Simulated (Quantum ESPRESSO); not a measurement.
# Calculated records

## NaF (Villiaumite): modes at Γ and the response to a field

It takes space group Fm-3m (No. 225, cubic). Conventional cell: a = 4.646 Å, b = 4.646 Å, c = 4.646 Å, α = 90.00°, β = 90.00°, γ = 90.00°. Nearest to Na lie 6 F at 2.32 Å. F has 6 Na at 2.32 Å nearest. Farther neighbours and most contacts between anions are not listed.

```
Na F
1.0
    -2.32303    0.00000    2.32303
     0.00000    2.32303    2.32303
    -2.32303    2.32303    0.00000
Na F
1 1
Direct
  0.00000 0.00000 0.00000
  0.50000 0.50000 0.50000
```

| Item | Value |
| --- | --- |
| method | DFT PBEsol, scalar-relativistic, plane waves, GBRV ultrasoft pseudopotentials |
| program | Quantum ESPRESSO 7.5 |
| settings of one run | cutoff 55 Ry, 8×8×8 k-mesh, fixed occupations, response threshold 1.00e-18, field response on, q point (0, 0, 0) |
| notes | These are harmonic frequencies at zero temperature: anharmonic shifts and linewidths and thermal expansion are left out. |
| space group after relaxation | Fm-3m |
| volume per atom | 12.5 Å³ |
| gap on the k-mesh | 6.12 eV |
| highest optical zone-centre mode (no LO-TO term) | 242.0 cm⁻¹ |
| highest mode moved by the LO-TO term | 401.1 cm⁻¹ |
| mean high-frequency dielectric constant | 1.89 |
| largest Born charge in size (third of the trace) | 1.02 e |
| mean static dielectric constant | 5.19 |
| imaginary optical modes at the zone centre (no q mesh in this session) | none |

At the PBEsol level the optical modes of NaF (Villiaumite) at the zone centre (no LO-TO term) lie at 242 cm⁻¹. Along the directions run, the highest mode that the macroscopic field moves lies at 401 cm⁻¹.

Measured cost of this study's runs, whether or not they are used above (PBEsol, NaF, 2 atoms), on shared hosts:

| program | run | k-mesh | cutoff | hardware | runs | wall time |
| --- | --- | --- | --- | --- | --- | --- |
| Quantum ESPRESSO's pw.x | SCF | 6×6×6 | 55 Ry | 4 MPI ranks of Arm Neoverse V2 | 1 | 1.9 s |
| Quantum ESPRESSO's pw.x | cell relaxation | 8×8×8 | 66 Ry | 4 MPI ranks of Arm Neoverse V2 | 1 | 14 s |
| Quantum ESPRESSO's pw.x | SCF | 8×8×8 | 55 Ry | 4 MPI ranks of Arm Neoverse V2 | 6 | 2.9 to 4.1 s each |
| Quantum ESPRESSO's ph.x | phonons by linear response | 8×8×8 | 55 Ry | 4 MPI ranks of Arm Neoverse V2 | 5 | 34 to 37 s each |
| Quantum ESPRESSO's dynmat.x | zone-centre modes, IR and Raman | 8×8×8 | 55 Ry | 1 thread of Arm Neoverse V2 | 2 | 0.52 s each |

Each time is that of one step. Some steps read the files of earlier runs, which need not all be listed here.

[Host names and launcher messages were left out of these logs when they were recorded.]

[Logs are printed without paths, hosts, clocks, repeated set-up lines and the standing remarks that a program may print on its own settings, such as how far it seeks lower states.]

[Hosts, paths, dates, database ids (printed as entryN), source tags and the programs' standing remarks are cut or masked in the printed files.]
